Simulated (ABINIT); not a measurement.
# A GW chain in ABINIT: PbI2 (P-3m1)

Aim: the G0W0 gap of PbI2 (P-3m1) on PBE, step by step.

Main program and level: ABINIT 10.8.3; PBE and many-body steps on it, plane waves.

This is a report of a sequence of runs, with most program output left out.

**1. Set-up**

Symmetry: P-3m1, No. 164, trigonal system. Conventional cell: a = 4.555 Å, b = 4.555 Å, c = 6.977 Å, α = 90.00°, β = 90.00°, γ = 120.00°. Pb has 6 I at 3.21 Å nearest. I has 3 Pb at 3.21 Å nearest. Farther neighbours and most contacts between anions are not listed.

The cell and positions come from the Crystallography Open Database and are kept as given unless a step says otherwise. Spin-orbit coupling is left out unless a step names it.

**2. Ground state**

This step: ABINIT 10.8.3; DFT, PBE, plane waves, norm-conserving pseudopotentials.

The ground-state density comes first.

The input, run.abi:

```
acell 3*1.0 Angstrom
rprim 
  4.554999999978 0.000000000005 0.000000000000
  -2.277499999993 3.944745714217 0.000000000000
  0.000000000000 0.000000000000 6.977000000000
ntypat 2
znucl 82 53
natom 3
typat 1 2 2
xred 
  0.000000000000 0.000000000000 0.000000000000
  0.333333333333 0.666666666667 0.265000000000
  0.666666666667 0.333333333333 0.735000000000
pp_dirpath "pseudos"
pseudos "Pb.upf, I.upf"
ecut 34
ngkpt 3 3 4
nshiftk 1
shiftk 0 0 0
kptopt 1
chksymbreak 0
nband 41
occopt 1
tolvrs 1e-08
nstep 60
prtwf 0
optforces 0
optstress 0
indata_prefix "in"
outdata_prefix "out"
tmpdata_prefix "tmp"
```

Run with:

```
$ OMP_NUM_THREADS=1 mpirun -n 4 abinit run.abi > log
```

Elapsed: 51 s, on 4 MPI ranks of Arm Neoverse V1, shared host; peak memory 0.43 GiB.

This step gave:

```
total energy               : -22718.8735 eV
gap                        : 2.234 eV
k of the valence top       : 0, 0, 0.5
k of the conduction bottom : 0, 0, 0.5
least direct gap           : 2.234 eV
```

The gap is direct, at (0.000, 0.000, 0.500).

**3. Bands along the symmetry lines**

The cheap functional maps the bands first; the places of the edges decide which points the dearer methods must see.

The input, run.abi:

```
acell 3*1.0 Angstrom
rprim 
  4.554999999978 0.000000000005 0.000000000000
  -2.277499999993 3.944745714217 0.000000000000
  0.000000000000 0.000000000000 6.977000000000
ntypat 2
znucl 82 53
natom 3
typat 1 2 2
xred 
  0.000000000000 0.000000000000 0.000000000000
  0.333333333333 0.666666666667 0.265000000000
  0.666666666667 0.333333333333 0.735000000000
pp_dirpath "pseudos"
pseudos "Pb.upf, I.upf"
ecut 34
iscf -2
irdden 1
kptopt 0
nkpt 39
kpt 
  0.00000000 0.00000000 0.00000000
  0.12500000 0.00000000 0.00000000
  0.25000000 0.00000000 0.00000000
  0.37500000 0.00000000 0.00000000
  0.50000000 0.00000000 0.00000000
  0.45833333 0.08333333 0.00000000
  0.41666666 0.16666666 0.00000000
  0.37500000 0.25000000 0.00000000
  0.33333333 0.33333333 0.00000000
  0.25000000 0.25000000 0.00000000
  0.16666666 0.16666666 0.00000000
  0.08333333 0.08333333 0.00000000
  0.00000000 0.00000000 0.00000000
  0.00000000 0.00000000 0.12500000
  0.00000000 0.00000000 0.25000000
  0.00000000 0.00000000 0.37500000
  0.00000000 0.00000000 0.50000000
  0.12500000 0.00000000 0.50000000
  0.25000000 0.00000000 0.50000000
  0.37500000 0.00000000 0.50000000
  0.50000000 0.00000000 0.50000000
  0.45833333 0.08333333 0.50000000
  0.41666666 0.16666666 0.50000000
  0.37500000 0.25000000 0.50000000
  0.33333333 0.33333333 0.50000000
  0.25000000 0.25000000 0.50000000
  0.16666666 0.16666666 0.50000000
  0.08333333 0.08333333 0.50000000
  0.00000000 0.00000000 0.50000000
  0.50000000 0.00000000 0.50000000
  0.50000000 0.00000000 0.37500000
  0.50000000 0.00000000 0.25000000
  0.50000000 0.00000000 0.12500000
  0.50000000 -0.00000000 0.00000000
  0.33333333 0.33333333 0.50000000
  0.33333333 0.33333333 0.37500000
  0.33333333 0.33333333 0.25000000
  0.33333333 0.33333333 0.12500000
  0.33333333 0.33333333 0.00000000
istwfk *1
nband 43
nbdbuf 2
tolwfr 1e-08
nstep 40
prtwf 0
prtvol 0
indata_prefix "in"
outdata_prefix "out"
tmpdata_prefix "tmp"
```

Elapsed: 73 s, on 4 MPI ranks; peak memory 0.51 GiB; 4.9 min of CPU time.

Numbers from this step:

| Property | Result |
| --- | --- |
| gap | 2.234 eV |
| k of the valence top | 0, 0, 0.5 |
| k of the conduction bottom | 0, 0, 0.5 |
| least direct gap | 2.234 eV |

The gap is 2.234 eV, as in the run before at this level.

Electronic bands along the path, in eV, zero at the top of the highest filled band:

```csv
point,band 33,band 34,band 35,band 36,band 37,band 38,band 39,band 40
Γ,-1.02,-0.93,-0.93,-0.71,2.48,3.38,3.38,6.42
halfway,-1.71,-0.76,-0.72,-0.23,2.85,3.65,3.76,5.90
M,-2.08,-1.56,-0.77,-0.38,2.89,3.72,4.76,5.13
halfway,-2.29,-1.50,-1.29,-0.50,3.61,3.98,4.70,5.60
K,-2.31,-1.61,-1.61,-0.69,4.32,4.32,4.60,6.47
halfway,-1.37,-1.30,-0.73,-0.27,3.35,3.54,3.87,6.19
Γ,-1.02,-0.93,-0.93,-0.71,2.48,3.38,3.38,6.42
halfway,-1.11,-0.82,-0.82,-0.27,2.36,3.29,3.29,6.56
A,-1.15,-0.75,-0.75,0.00,2.23,3.20,3.20,6.47
halfway,-1.54,-1.34,-0.97,-0.44,3.17,3.79,4.03,6.12
L,-1.73,-1.34,-1.14,-0.66,3.25,3.77,4.17,5.86
halfway,-2.19,-0.92,-0.84,-0.38,3.39,3.71,3.99,6.40
H,-2.66,-0.77,-0.77,-0.08,3.39,3.39,4.19,7.10
halfway,-1.76,-1.18,-1.07,-0.21,3.20,3.90,4.07,6.21
A,-1.15,-0.75,-0.75,0.00,2.23,3.20,3.20,6.47
jump to L,-1.73,-1.34,-1.14,-0.66,3.25,3.77,4.17,5.86
halfway,-1.99,-1.12,-0.94,-0.73,3.12,3.94,4.19,5.47
M,-2.08,-1.56,-0.77,-0.38,2.89,3.72,4.76,5.13
jump to H,-2.66,-0.77,-0.77,-0.08,3.39,3.39,4.19,7.10
halfway,-2.50,-1.15,-1.15,-0.37,3.84,3.84,4.40,6.70
K,-2.31,-1.61,-1.61,-0.69,4.32,4.32,4.60,6.47
```

**4. Empty states on the mesh, 3×3×2 mesh, 352 bands**

The sums over transitions need many empty states on a uniform mesh; this step solves for them.

The input, run.abi:

```
acell 3*1.0 Angstrom
rprim 
  4.554999999978 0.000000000005 0.000000000000
  -2.277499999993 3.944745714217 0.000000000000
  0.000000000000 0.000000000000 6.977000000000
ntypat 2
znucl 82 53
natom 3
typat 1 2 2
xred 
  0.000000000000 0.000000000000 0.000000000000
  0.333333333333 0.666666666667 0.265000000000
  0.666666666667 0.333333333333 0.735000000000
pp_dirpath "pseudos"
pseudos "Pb.upf, I.upf"
ecut 34
ngkpt 3 3 2
nshiftk 1
shiftk 0 0 0
kptopt 1
chksymbreak 0
iscf -2
irdden 1
istwfk *1
nband 352
nbdbuf 32
tolwfr 1e-09
nstep 60
prtvol 0
indata_prefix "in"
outdata_prefix "out"
tmpdata_prefix "tmp"
```

It took 6.2 min on 4 MPI ranks; peak memory 0.6 GiB.

Numbers from this step:

```yaml
gap: 2.234 eV
k_of_the_valence_top: 0, 0, 0.5
k_of_the_conduction_bottom: 0, 0, 0.5
least_direct_gap: 2.234 eV
k_points_computed: 6
lowest_point_of_the_top_converged_band_above_the_valence_top: 90.5715 eV
```

On this mesh the gap is 2.234 eV.

**5. Screening, 3×3×2 mesh, 320 bands, screening to 163.3 eV**

The RPA dielectric matrix is built and inverted for each q.

This step: RPA screening on PBE, plane waves, norm-conserving pseudopotentials.

run.abi, as its differences from that of step 4:

```diff
@@ -21,10 +21,11 @@
 chksymbreak 0
-iscf -2
-irdden 1
 istwfk *1
-nband 352
-nbdbuf 32
-tolwfr 1e-09
-nstep 60
-prtvol 0
+occopt 1
+irdwfk 1
+optdriver 3
+nband 320
+ecuteps 6
+inclvkb 2
+awtr 1
+symchi 1
 indata_prefix "in"
```

Run time: 5 min. Hardware: 4 MPI ranks; peak memory 2.2 GiB.

Numbers from this step:

```yaml
eps_infinity_with_local_fields_on_this_mesh_along_the_program_s_q_direction: 6.090
the_same_without_local_fields: 7.560
plasma_frequency: 28.14 eV
plane_waves_in_the_screening_matrix: 591
```

Local fields lower ε∞ by 19 %. On a Γ-centred mesh this coarse the value itself is usually too large, while a short band sum pulls it down.

**6. Self-energy, 3×3×2 mesh, 320 bands, screening to 163.3 eV**

The self-energy is evaluated for the states that the input lists, and the levels follow from it, in one-shot runs by the linearised quasiparticle equation.

This step: G0W0 on PBE, plane waves, norm-conserving pseudopotentials.

run.abi, as its differences from that of step 5:

```diff
@@ -24,8 +24,17 @@
 irdwfk 1
-optdriver 3
+optdriver 4
 nband 320
+gwcalctyp 0
+ecutsigx 34
+symsigma 1
+nkptgw 2
+kptgw 
+  0.0000000000 0.0000000000 0.5000000000
+  0.0000000000 0.0000000000 0.0000000000
+bdgw 
+  34 39
+  34 39
 ecuteps 6
-inclvkb 2
-awtr 1
-symchi 1
+irdscr 1
+ppmodel 1
 indata_prefix "in"
```

Run time: 98 s. Hardware: 4 MPI ranks; peak memory 2.2 GiB.

This step gave:

| Quantity | Value |
| --- | --- |
| G0W0 gap on the points computed | 3.105 eV |
| starting gap on the mesh | 2.234 eV |
| k of the valence top | 0, 0, 0.5 |
| k of the conduction bottom | 0, 0, 0.5 |
| Z at the valence top | 0.803 |
| Z at the conduction bottom | 0.824 |
| least direct G0W0 gap on the computed points | 3.105 eV |

The gap on the mesh goes from 2.23 eV to 3.10 eV, a correction of +0.87 eV.

Limits: finite bands, cutoff and mesh; no spin-orbit coupling; coarse k mesh. v1 is the top filled band, c1 the lowest empty one. Levels before and after the correction, in eV, zero at the valence-band top of each column:

|  | conduction bottom | valence top |
| --- | --- | --- |
| Kohn-Sham | 2.23 | 0.00 |
| G0W0 | 3.10 | 0.00 |

```csv
,level,energy (eV)
Kohn-Sham,(0 0 0.5) v3-v2,-0.752
Kohn-Sham,(0 0 0.5) v1,0.000
Kohn-Sham,(0 0 0.5) c1,2.234
Kohn-Sham,(0 0 0.5) c2-c3,3.197
G0W0,(0 0 0.5) v3-v2,-0.924
G0W0,(0 0 0.5) v1,0.000
G0W0,(0 0 0.5) c1,3.105
G0W0,(0 0 0.5) c2-c3,4.178
```

**7. Where the time went**

Times are wall times on 4 MPI ranks of Arm Neoverse V1, shared host, good to a factor of about two.

| step | time | share | memory (GiB) |
| --- | --- | --- | --- |
| ground state | 51 s | 6 % | 0.43 |
| bands along the symmetry lines | 73 s | 8 % | 0.51 |
| empty states on the mesh | 6.2 min | 42 % | 0.6 |
| screening | 5 min | 34 % | 2.2 |
| self-energy | 98 s | 11 % | 2.2 |

**8. What came out**

| Property | Result |
| --- | --- |
| PBE gap | 2.23 eV, direct |
| G0W0 gap on the mesh | 3.10 eV |
| GW settings | 3×3×2 mesh, 320 bands, screening to 163.3 eV, Godby-Needs plasmon pole |
| known limits | not at the basis limit; no spin-orbit coupling; coarse k mesh |

What this shows: G0W0 moves the gap on the mesh from 2.23 eV to 3.10 eV (+0.87 eV), with Z of 0.80 and 0.82 at the edges. Local fields lower the RPA ε∞ on this mesh from 7.56 to 6.09; a Γ-centred mesh this coarse tends to raise both, most where the direct gap is narrow, while a short band sum lowers them. Only 2 of the mesh's irreducible points were corrected, so a valley elsewhere could overtake. Bands and cutoff are finite, so the gap is not at the basis limit. The miss can reach some tenths of an eV and take either sign; the mesh is an error of its own. In the G0W0 run levels were corrected at 2 k points alone, so a gap called «on the mesh» is the least over those, and an edge elsewhere would be missed. The 3×3×2 mesh is coarse for this cell, which bears on the long-range parts of exchange and screening. Where an edge is built on 6p states of lead, bismuth or thallium, scalar-relativistic gaps usually stand too wide, by a few tenths to over one eV. The many-body steps are scalar-relativistic: spin-orbit coupling is not in them.

[Paths, hosts, dates, memory and timing lines, banners, echoed tables and standing remarks are left out of the program output.]

[Logs are printed without paths, hosts, clocks, repeated set-up lines and the standing remarks that a program may print on its own settings, such as how far it seeks lower states.]

[Runs of the session that timed out or met a known fault of the program may be left out.]

[Hosts, paths, dates, database ids (printed as entryN), source tags and the programs' standing remarks are cut or masked in the printed files.]

[G0W0 gaps are taken among the corrected bands and points alone; a level outside them can change the order at an edge.]

[Where the unnamed code stands beside ABINIT at settings called matched, ABINIT's density can come from a denser mesh and the files from another edition; pairs whose starting gaps differed by over 0.03 eV were left out, so agreement reads better than it is.]
